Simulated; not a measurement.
**MgF2 (P4_2/mnm): Rb_Mg, q = +1**

One charge state (+1) of a substitutional impurity in MgF2 (P4_2/mnm), run in a cell of 72 host atoms with 1 Mg taken out and 1 Rb put in.

Main program and level: unnamed code; plane-wave PAW DFT, PBEsol; relaxation and single points of a defect supercell at fixed charge in a uniform background.

Report form: the programs' logs are mostly left out.

## (1) The structure

The cell holds 72 atoms: 23 Mg, 48 F and 1 Rb. Its edges and angles: a = 9.279 Å, b = 9.279 Å, c = 9.191 Å, α = 90.0°, β = 90.0°, γ = 90.0°. It derives from MgF2 (space group P4_2/mnm). Nearest the centre at fractional (0.500, 0.500, 0.667): Rb68 at 0.00 Å, F15 at 1.99 Å, F71 at 1.99 Å, F28 at 2.00 Å, F54 at 2.00 Å, F34 at 2.00 Å, F48 at 2.00 Å, Mg62 at 3.06 Å. The cell carries charge +1.

The host's dielectric constants go in as inputs: (2.03, 2.03, 2.06) for the electrons alone, (5.73, 5.73, 4.84) with the ions, from a response run on this crystal (DFPT, PBEsol) at that run's own cell.

The cell's shortest repeat is 9.2 Å.

## (2) Geometry, PBEsol

Random displacements of about 0.05 Å break the site symmetry at the start, so that the relaxation can reach a distorted minimum if there is one. Forces are taken at one point at (¼, ¼, ¼). The cell holds 1 electron fewer than the neutral one, with a uniform background that keeps it neutral on the whole.

Input file qp1.relax/input.yaml:

```yaml
crystal:
  lattice:
    - [9.27873723, 0.0, 0.0]
    - [0.0, 9.27873723, 0.0]
    - [0.0, 0.0, 9.19092355]
  atoms:
    - { symbol: Mg, position: [0.25, 0.25, 0.16666667] }
    - { symbol: Mg, position: [0.0, 0.0, 0.0] }
    - { symbol: F, position: [0.34826869, 0.34826869, 0.0] }
    - { symbol: F, position: [0.40173131, 0.09826869, 0.16666667] }
    - { symbol: F, position: [0.15173131, 0.15173131, 0.0] }
    - { symbol: F, position: [0.09826869, 0.40173131, 0.16666667] }
    - { symbol: Mg, position: [0.25, 0.25, 0.5] }
    - { symbol: Mg, position: [0.0, 0.0, 0.33333333] }
    - { symbol: F, position: [0.34826869, 0.34826869, 0.33333333] }
    - { symbol: F, position: [0.40173131, 0.09826869, 0.5] }
    - { symbol: F, position: [0.15173131, 0.15173131, 0.33333333] }
    - { symbol: F, position: [0.09826869, 0.40173131, 0.5] }
    - { symbol: Mg, position: [0.25, 0.25, 0.83333333] }
    - { symbol: Mg, position: [0.0, 0.0, 0.66666667] }
    - { symbol: F, position: [0.34826869, 0.34826869, 0.66666667] }
    - { symbol: F, position: [0.40173131, 0.09826869, 0.83333333] }
    - { symbol: F, position: [0.15173131, 0.15173131, 0.66666667] }
    - { symbol: F, position: [0.09826869, 0.40173131, 0.83333333] }
    - { symbol: Mg, position: [0.25, 0.75, 0.16666667] }
    - { symbol: Mg, position: [0.0, 0.5, 0.0] }
    - { symbol: F, position: [0.34826869, 0.84826869, 0.0] }
    - { symbol: F, position: [0.40173131, 0.59826869, 0.16666667] }
    - { symbol: F, position: [0.15173131, 0.65173131, 0.0] }
    - { symbol: F, position: [0.09826869, 0.90173131, 0.16666667] }
    - { symbol: Mg, position: [0.25, 0.75, 0.5] }
    - { symbol: Mg, position: [0.0, 0.5, 0.33333333] }
    - { symbol: F, position: [0.34826869, 0.84826869, 0.33333333] }
    - { symbol: F, position: [0.40173131, 0.59826869, 0.5] }
    - { symbol: F, position: [0.15173131, 0.65173131, 0.33333333] }
    - { symbol: F, position: [0.09826869, 0.90173131, 0.5] }
    - { symbol: Mg, position: [0.25, 0.75, 0.83333333] }
    - { symbol: Mg, position: [0.0, 0.5, 0.66666667] }
    - { symbol: F, position: [0.34826869, 0.84826869, 0.66666667] }
    - { symbol: F, position: [0.40173131, 0.59826869, 0.83333333] }
    - { symbol: F, position: [0.15173131, 0.65173131, 0.66666667] }
    - { symbol: F, position: [0.09826869, 0.90173131, 0.83333333] }
    - { symbol: Mg, position: [0.75, 0.25, 0.16666667] }
    - { symbol: Mg, position: [0.5, 0.0, 0.0] }
    - { symbol: F, position: [0.84826869, 0.34826869, 0.0] }
    - { symbol: F, position: [0.90173131, 0.09826869, 0.16666667] }
    - { symbol: F, position: [0.65173131, 0.15173131, 0.0] }
    - { symbol: F, position: [0.59826869, 0.40173131, 0.16666667] }
    - { symbol: Mg, position: [0.75, 0.25, 0.5] }
    - { symbol: Mg, position: [0.5, 0.0, 0.33333333] }
    - { symbol: F, position: [0.84826869, 0.34826869, 0.33333333] }
    - { symbol: F, position: [0.90173131, 0.09826869, 0.5] }
    - { symbol: F, position: [0.65173131, 0.15173131, 0.33333333] }
    - { symbol: F, position: [0.59826869, 0.40173131, 0.5] }
    - { symbol: Mg, position: [0.75, 0.25, 0.83333333] }
    - { symbol: Mg, position: [0.5, 0.0, 0.66666667] }
    - { symbol: F, position: [0.84826869, 0.34826869, 0.66666667] }
    - { symbol: F, position: [0.90173131, 0.09826869, 0.83333333] }
    - { symbol: F, position: [0.65173131, 0.15173131, 0.66666667] }
    - { symbol: F, position: [0.59826869, 0.40173131, 0.83333333] }
    - { symbol: Mg, position: [0.75, 0.75, 0.16666667] }
    - { symbol: Mg, position: [0.5, 0.5, 0.0] }
    - { symbol: F, position: [0.84826869, 0.84826869, 0.0] }
    - { symbol: F, position: [0.90173131, 0.59826869, 0.16666667] }
    - { symbol: F, position: [0.65173131, 0.65173131, 0.0] }
    - { symbol: F, position: [0.59826869, 0.90173131, 0.16666667] }
    - { symbol: Mg, position: [0.75, 0.75, 0.5] }
    - { symbol: Mg, position: [0.5, 0.5, 0.33333333] }
    - { symbol: F, position: [0.84826869, 0.84826869, 0.33333333] }
    - { symbol: F, position: [0.90173131, 0.59826869, 0.5] }
    - { symbol: F, position: [0.65173131, 0.65173131, 0.33333333] }
    - { symbol: F, position: [0.59826869, 0.90173131, 0.5] }
    - { symbol: Mg, position: [0.75, 0.75, 0.83333333] }
    - { symbol: Rb, position: [0.5, 0.5, 0.66666667] }
    - { symbol: F, position: [0.84826869, 0.84826869, 0.66666667] }
    - { symbol: F, position: [0.90173131, 0.59826869, 0.83333333] }
    - { symbol: F, position: [0.65173131, 0.65173131, 0.66666667] }
    - { symbol: F, position: [0.59826869, 0.90173131, 0.83333333] }
  host:
    repeats: [2, 2, 3]
    atoms:
      - { symbol: Mg, position: [0.5, 0.5, 0.5] }
      - { symbol: Mg, position: [0.0, 0.0, 0.0] }
      - { symbol: F, position: [0.69653738, 0.69653738, 0.0] }
      - { symbol: F, position: [0.80346262, 0.19653738, 0.5] }
      - { symbol: F, position: [0.30346262, 0.30346262, 0.0] }
      - { symbol: F, position: [0.19653738, 0.80346262, 0.5] }
total_charge: 1
basis:
  ecutwfc: 420
  xc_grid: 2
hamiltonian:
  xc: pbesol
  pseudopotentials: { kind: paw, paw: { folder: soft_1 }, xc_functional: pbe }
kpoints:
  mp_grid: { grid: [1, 1, 1], shift: [0.25, 0.25, 0.25] }
scf:
  occupations: { method: fixed }
  max_iter: 80
output:
  forces: true
  charged_corrections:
    epsilon: [2.03, 2.03, 2.06]
    static_epsilon: [5.73, 5.73, 4.84]
    defect_position: [0.5, 0.5, 0.666667]
relax:
  f_tol: 0.02
  max_steps: 80
  random_displacement: { amplitude: 0.05, seed: 861 }
checkpoint:
  write: "../qp1.relax.run"
  compress: false
  write_wavefunctions: true
  write_every: 100000
```

Command:

```console
$ dft run input.yaml --threads 4 --pin off --max-ram 15073MiB --backend cpu --events-out ev --progress --plain --runs-dir out
```

Elapsed: 66 s, on 4 threads of Arm Neoverse V1, shared host; peak memory 1.5 GiB.

Residual by cycle:

cycle, log10 residual and a bar from the least value:
```
        1        1.9 ##############################
        8        0.5 ##############
       15        0.7 ################
       23        0.0 #########
       30       -0.7 ##
       37       -0.6 ##
       44        0.4 #############
       51        0.1 ##########
       58       -0.8 
       66       -0.1 ########
       73       -0.8 
       80        0.4 #############
```

After 80 cycles the residual stands at 2.3, against 0.20 at cycle 41 and a least value of 0.040. The cap of 80 cycles in the input ended the loop.

The program's message: “Error: did not converge after 80 iterations: dr2 = 2.28e0 (threshold 1.00e-5), under the density mixer `msr1`, which `scf.mixing.algorithm: auto` chose by the deck's other keys (type `scf.mixing.algor …”

## (3) Relaxing the atoms

The mend: a small smearing, so that levels that cross can share an electron.

qp1.relax_smeared/input.yaml, as its differences from qp1.relax/input.yaml of step 2:

```diff
@@ -97,3 +97,3 @@
 scf:
-  occupations: { method: fixed }
+  occupations: { method: fermi_dirac, width: 0.01 }
   max_iter: 80
@@ -110,3 +110,3 @@
 checkpoint:
-  write: "../qp1.relax.run"
+  write: "../qp1.relax_smeared.run"
   compress: false
```

Run time: 4.2 min. Hardware: 4 threads; peak memory 1.8 GiB; 16 min of CPU time.

Relaxation path:

| step | energy less that of the first step (eV) | largest force component (eV/Å) |
| --- | --- | --- |
| 1 | 0.0000 | 4.5994 |
| 2 | -3.5982 | 2.0019 |
| 3 | -4.7778 | 0.6744 |
| 4 | -5.0809 | 0.1612 |
| 5 | -5.1384 | 0.0964 |
| 6 | -5.1475 | 0.0612 |
| 7 | -5.1460 | 0.0979 |
| 8 | -5.1548 | 0.0504 |
| 9 | -5.1567 | 0.0104 |
| 10 | -5.1567 | 0.0103 |

Relaxation step 7 was tried and not accepted.

The atoms that moved most (Å, from the sites as typed, ahead of the random displacement, the mean shift of all atoms taken out):

| atom | dx | dy | dz | length |
| --- | --- | --- | --- | --- |
| F48 | 0.062 | -0.323 | -0.535 | 0.628 |
| F54 | 0.222 | -0.158 | 0.532 | 0.598 |
| Rb68 | 0.318 | -0.262 | -0.014 | 0.413 |
| F71 | 0.029 | 0.393 | 0.026 | 0.395 |
| F15 | -0.334 | -0.031 | -0.017 | 0.336 |
| F28 | -0.089 | 0.064 | -0.239 | 0.263 |
| F34 | -0.061 | 0.081 | 0.227 | 0.249 |
| F47 | 0.101 | -0.139 | -0.058 | 0.182 |

The largest force component ends at 0.0103 eV/Å, within the tolerance of 0.02 eV/Å. The energy fell by 5.16 eV, counted from the randomly displaced start.

Neighbours of Rb68 at the end:

| atom | distance (Å) |
| --- | --- |
| F71 | 2.347 |
| F48 | 2.365 |
| F15 | 2.373 |
| F54 | 2.374 |
| F28 | 2.522 |
| F34 | 2.527 |
| F51 | 3.044 |
| F53 | 3.100 |
| Mg62 | 3.160 |

## (4) Single point on the relaxed structure

Defect states can disperse in a cell of this size, so the energy is taken again at a 2×2×2 shifted mesh, on the relaxed structure. This run also reports how far each state near the gap is spread.

The sampling is now a 2×2×2 shifted mesh.

Input file qp1.point/input.yaml:

```yaml
crystal:
  checkpoint: "../qp1.relax_smeared.run"
  host: checkpoint
total_charge: 1
basis:
  ecutwfc: 420
  xc_grid: 2
hamiltonian:
  xc: pbesol
  pseudopotentials: { kind: paw, paw: { folder: soft_1 }, xc_functional: pbe }
kpoints:
  mp_grid: { grid: [2, 2, 2], shift: [0.5, 0.5, 0.5] }
scf:
  occupations: { method: fermi_dirac, width: 0.01 }
  max_iter: 80
output:
  forces: true
  eigenvalues: true
  charged_corrections:
    epsilon: [2.03, 2.03, 2.06]
    static_epsilon: [5.73, 5.73, 4.84]
    defect_position: [0.5, 0.5, 0.666667]
  eigenstates: { localisation: true }
  populations: true
  band_densities: [{ bands: [v1, v1] }, { bands: [c1, c1] }]
  write_density: true
  write_potential: true
  volumetric_format: npy
  elf: true
checkpoint:
  read: "../qp1.relax_smeared.run"
  write: "../qp1.point.run"
  compress: false
  write_wavefunctions: false
  write_every: 100000
```

The job ended after 2.5 min (4 threads; peak memory 4.9 GiB).

Under PBEsol at a 2×2×2 shifted mesh the largest force component on this structure is 0.04 eV/Å.

States next to the filling edge at the first k-point, on the run's own zero (eigenstates.tsv). The participation number counts the atoms that a state is spread over, of 72; bands count from 0.

| spin | band | energy (eV) | occupation | participation | largest share on | share |
| --- | --- | --- | --- | --- | --- | --- |
| both | 282 | 2.056 | 2.00 | 14.0 | F34 | 0.21 |
| both | 283 | 2.064 | 2.00 | 14.4 | F28 | 0.20 |
| both | 284 | 2.115 | 2.00 | 11.8 | F34 | 0.19 |
| both | 285 | 2.213 | 1.98 | 8.3 | F71 | 0.24 |
| both | 286 | 2.249 | 1.37 | 18.3 | F54 | 0.14 |
| both | 287 | 2.258 | 0.93 | 25.7 | F48 | 0.09 |
| both | 288 | 9.992 | 0.00 | 69.5 | F51 | 0.02 |
| both | 289 | 11.152 | 0.00 | 53.3 | F51 | 0.04 |
| both | 290 | 11.216 | 0.00 | 53.3 | F65 | 0.04 |
| both | 291 | 11.365 | 0.00 | 55.7 | F57 | 0.04 |
| both | 292 | 12.165 | 0.00 | 58.1 | F65 | 0.03 |

Valence electrons by atom (Löwdin), nearest atoms first, with the excess over far atoms of the same element, which can also hold differences between inequivalent host sites (the log counts sites from 0):

| atom | distance from the centre (Å) | electrons | excess |
| --- | --- | --- | --- |
| Rb68 | 0.41 | 8.052 | - |
| F34 | 2.25 | 7.693 | -0.062 |
| F15 | 2.25 | 7.681 | -0.074 |
| F28 | 2.26 | 7.694 | -0.060 |
| F71 | 2.31 | 7.677 | -0.078 |
| F54 | 2.58 | 7.648 | -0.106 |
| F48 | 2.59 | 7.641 | -0.113 |
| Mg56 | 3.14 | 8.339 | -0.002 |

ELF in the ab plane at fractional z = 0.667, through the centre, with atoms of Mg and F and Rb within 0.45 Å of it. It is the smooth field of the valence electrons, not physical close to the nuclei.

Values, 13 rows by 16 columns, each cell a mean:
```
0.24 0.10 0.02 0.02 0.28 0.52 0.34 0.20 0.23 0.07 0.02 0.02 0.24 0.52 0.39 0.20
0.03 0.02 0.02 0.12 0.68 0.70 0.76 0.37 0.02 0.02 0.02 0.06 0.60 0.71 0.75 0.43
0.02 0.06 0.13 0.10 0.51 0.74 0.74 0.33 0.03 0.24 0.43 0.26 0.34 0.73 0.75 0.40
0.12 0.59 0.72 0.56 0.15 0.22 0.20 0.04 0.18 0.73 0.70 0.72 0.24 0.16 0.17 0.04
0.20 0.76 0.66 0.76 0.32 0.02 0.01 0.03 0.11 0.49 0.71 0.71 0.25 0.02 0.02 0.02
0.19 0.32 0.64 0.51 0.12 0.01 0.11 0.58 0.73 0.53 0.25 0.14 0.03 0.02 0.03 0.16
0.25 0.11 0.05 0.04 0.12 0.11 0.28 0.80 0.37 0.66 0.70 0.08 0.10 0.20 0.09 0.27
0.10 0.03 0.02 0.24 0.71 0.71 0.30 0.65 0.71 0.80 0.54 0.11 0.61 0.75 0.63 0.16
0.02 0.02 0.02 0.39 0.73 0.69 0.57 0.17 0.44 0.33 0.08 0.16 0.71 0.66 0.77 0.33
0.03 0.23 0.34 0.19 0.44 0.60 0.33 0.03 0.05 0.32 0.50 0.28 0.26 0.56 0.45 0.10
0.20 0.73 0.71 0.69 0.19 0.04 0.02 0.01 0.23 0.75 0.68 0.74 0.25 0.03 0.02 0.01
0.13 0.65 0.73 0.74 0.23 0.02 0.02 0.04 0.13 0.59 0.75 0.70 0.21 0.02 0.02 0.03
0.24 0.17 0.35 0.25 0.04 0.02 0.04 0.26 0.25 0.14 0.23 0.16 0.02 0.02 0.02 0.23
```
Columns run along a (9.3 Å), rows up along b (9.3 Å). Atoms in or near the plane, at fractional coordinates: Mg at (0.01, 0.00), F at (0.31, 0.35), F at (0.15, 0.14), Mg at (0.00, 0.50), F at (0.35, 0.85), F at (0.15, 0.65), Mg at (0.50, 0.00), F at (0.84, 0.35), F at (0.65, 0.16), Rb at (0.53, 0.47), F at (0.86, 0.85), F at (0.65, 0.69).

Valence density in the ab plane at fractional z = 0.667, through the centre, with atoms of Mg and F and Rb within 0.45 Å of it. It is the smooth field of the valence electrons, not physical close to the nuclei.

Values in e/Å³, 13 rows by 16 columns, each cell a mean:
```
 8  1  0  0  0  1  0  3  5  0  0  0  0  1  1  3
 0  0  0  0  1  7  4  0  0  0  0  0  1  7  5  0
 0  0  0  0  1  4  2  0  0  0  0  0  0  3  2  0
 0  1  3  1  0  0  0  0  0  1  8  3  0  0  0  0
 0  2  9  3  0  0  0  0  0  1  4  2  0  0  0  0
 3  0  1  0  0  0  0  0  1  1  0  0  0  0  0  2
14  0  0  0  0  0  0  1  2  2  1  0  0  0  0  8
 1  0  0  0  1  2  0  1  2  1  0  0  1  3  1  0
 0  0  0  0  5  8  1  0  0  0  0  0  2  9  3  0
 0  0  0  0  1  1  0  0  0  0  1  0  0  1  0  0
 0  1  6  2  0  0  0  0  0  2  8  3  0  0  0  0
 0  1  6  2  0  0  0  0  0  1  4  1  0  0  0  0
12  1  0  0  0  0  0  7 12  1  0  0  0  0  0  4
```
Columns run along a (9.3 Å), rows up along b (9.3 Å). Atoms in or near the plane, at fractional coordinates: Mg at (0.01, 0.00), F at (0.31, 0.35), F at (0.15, 0.14), Mg at (0.00, 0.50), F at (0.35, 0.85), F at (0.15, 0.65), Mg at (0.50, 0.00), F at (0.84, 0.35), F at (0.65, 0.16), Rb at (0.53, 0.47), F at (0.86, 0.85), F at (0.65, 0.69).

Electrostatic potential energy in the ab plane at fractional z = 0.667, through the centre, with atoms of Mg and F and Rb within 0.45 Å of it. With pseudopotentials it is smooth inside the atoms' cores, unlike the true potential.

Ten even steps from '_' (-67 eV) to '@' (11 eV), each cell a mean:
```
__..**@@@@@@@@@@@@@@%%**..__--##@@@@@@@@@@@@@@@@**..
++**%%@@@@@@@@@@%%%%%%%%****##%%@@@@@@@@@@@@%%%%%%**
%%@@@@@@@@@@@@%%++==++%%@@@@@@@@@@@@@@@@@@++==++%%@@
@@@@@@@@@@@@@@##==--==%%@@@@@@@@@@@@@@@@%%==--==##@@
@@@@@@@@@@@@@@%%**++##@@@@@@@@@@@@@@@@@@@@**++**@@@@
@@@@@@@@@@@@@@@@@@@@@@@@@@@@@@@@##**%%@@@@@@@@@@@@@@
@@@@@@##**%%@@@@@@@@@@@@@@@@@@%%==--++%%@@@@@@@@@@@@
@@@@##==--++@@@@@@@@@@@@@@@@@@##==--++%%@@@@@@@@@@@@
@@@@##==--++@@@@@@@@@@@@@@@@@@@@##**%%@@@@@@@@@@@@@@
##%%%%****%%@@@@@@@@@@@@@@%%%%@@@@@@@@@@@@@@@@@@%%%%
::++%%@@@@@@@@@@@@@@@@@@##++==**%%@@@@@@@@@@@@%%##--
__::##@@@@@@@@@@@@@@@@%%--____::##@@@@@@@@@@@@%%==__
__--##@@@@@@@@@@@@@@@@##::______**@@@@@@@@@@@@%%**..
**##%%@@@@@@@@@@%%@@@@%%==____::##@@@@@@@@%%%%%%%%**
@@@@@@@@@@@@%%++==**@@@@%%****##%%@@@@@@##====**@@@@
@@@@@@@@@@@@##==--==%%@@@@@@@@@@@@@@@@@@**----++@@@@
@@@@@@@@@@@@%%++==**@@@@@@@@@@@@@@@@@@@@%%++++##@@@@
@@@@@@@@@@@@@@@@%%@@@@@@@@@@@@@@@@@@@@@@@@@@@@@@@@@@
@@@@@@%%##@@@@@@@@@@@@@@@@@@@@@@****%%@@@@@@@@@@@@@@
@@@@##====**@@@@@@@@@@@@@@@@@@##==--++@@@@@@@@@@@@@@
@@@@**----++@@@@@@@@@@@@@@@@@@##==--++@@@@@@@@@@@@@@
%%%%%%++++##@@@@@@@@@@%%%%##%%%%####%%@@@@@@@@@@@@%%
--++%%@@@@@@@@@@@@@@@@##--::++%%@@@@@@@@@@@@@@@@%%++
__..**@@@@@@@@@@@@@@%%==____..##@@@@@@@@@@@@@@%%**__
```
Columns run along a (9.3 Å; values clipped at the 3rd and 97th percentile), rows up along b (9.3 Å). Atoms in or near the plane, at fractional coordinates: Mg at (0.01, 0.00), F at (0.31, 0.35), F at (0.15, 0.14), Mg at (0.00, 0.50), F at (0.35, 0.85), F at (0.15, 0.65), Mg at (0.50, 0.00), F at (0.84, 0.35), F at (0.65, 0.16), Rb at (0.53, 0.47), F at (0.86, 0.85), F at (0.65, 0.69).

From the caveats of place-levels on the PBEsol run of this state at a 2×2×2 shifted mesh, each cut to its opening words:

- charge +1: it parts from the run at its places by a charge that spreads by about 3.8 Å along one vector (1.6 Å or more is wide), by its potential at epsilon [2.03, 2.03, [...]
- charge +1: its displacements don't fall off away from the defect: farther atoms stand 0.035 Å off the host's places

## (5) Results

| Quantity | Value |
| --- | --- |
| charge | +1 |
| total moment | none, the run has no spin polarisation |
| energy over the lowest state of this charge, uncorrected | 0.11 eV |
| energy gained in the first finished relaxation of this state as set up | 5.16 eV, from the randomly displaced start |
| largest displacement from the ideal sites | 0.63 Å |
| neighbours of Rb68 | F 2.35, F 2.36, F 2.37, F 2.37, F 2.52, F 2.53 Å |
| move of Rb68 off its site | 0.41 Å |
| states at the filling edge | filled in part |

At charge +1 the cell relaxes by 5.16 eV from its start (a figure that depends in part on that start) in its first finished relaxation; after the last one (PBEsol) atoms stand up to 0.63 Å from the ideal sites. place-levels (PBEsol) holds charge +1 at 2 μB (lowest) and 0 μB (0.09 eV over the lowest), and puts (+1/0) at 0.00 eV (with band filling) above the valence top, with a gap of 6.89 eV. Another run of this charge, with another spin or start, lies 0.11 eV lower under PBEsol at a 2×2×2 shifted mesh, a margin that sampling or further relaxation can turn. The energy fell by 5.157 eV from the randomly displaced start; against the sites as typed, F48 ends farthest off, by 0.63 Å, once the mean shift is taken out. Under PBEsol at a 2×2×2 shifted mesh, some levels at the filling edge are filled in part, under a smearing of 0.01 eV. Fixed occupations did not converge here, and a width of 0.01 eV did. What this leaves open: PBEsol makes the gap too small and tends to spread out bound carriers.

[Logs are printed without paths, hosts, clocks, repeated set-up lines and the standing remarks that a program may print on its own settings, such as how far it seeks lower states.]

[Hosts, paths, dates, database ids (printed as entryN), source tags and the programs' standing remarks are cut or masked in the printed files.]

[A defect's name tells the site on which it was built; relaxed atoms can leave that site.]

[For some hosts the program warned that the k-mesh of the response run may be too coarse for force constants and the static dielectric constant; such warnings are not shown here.]
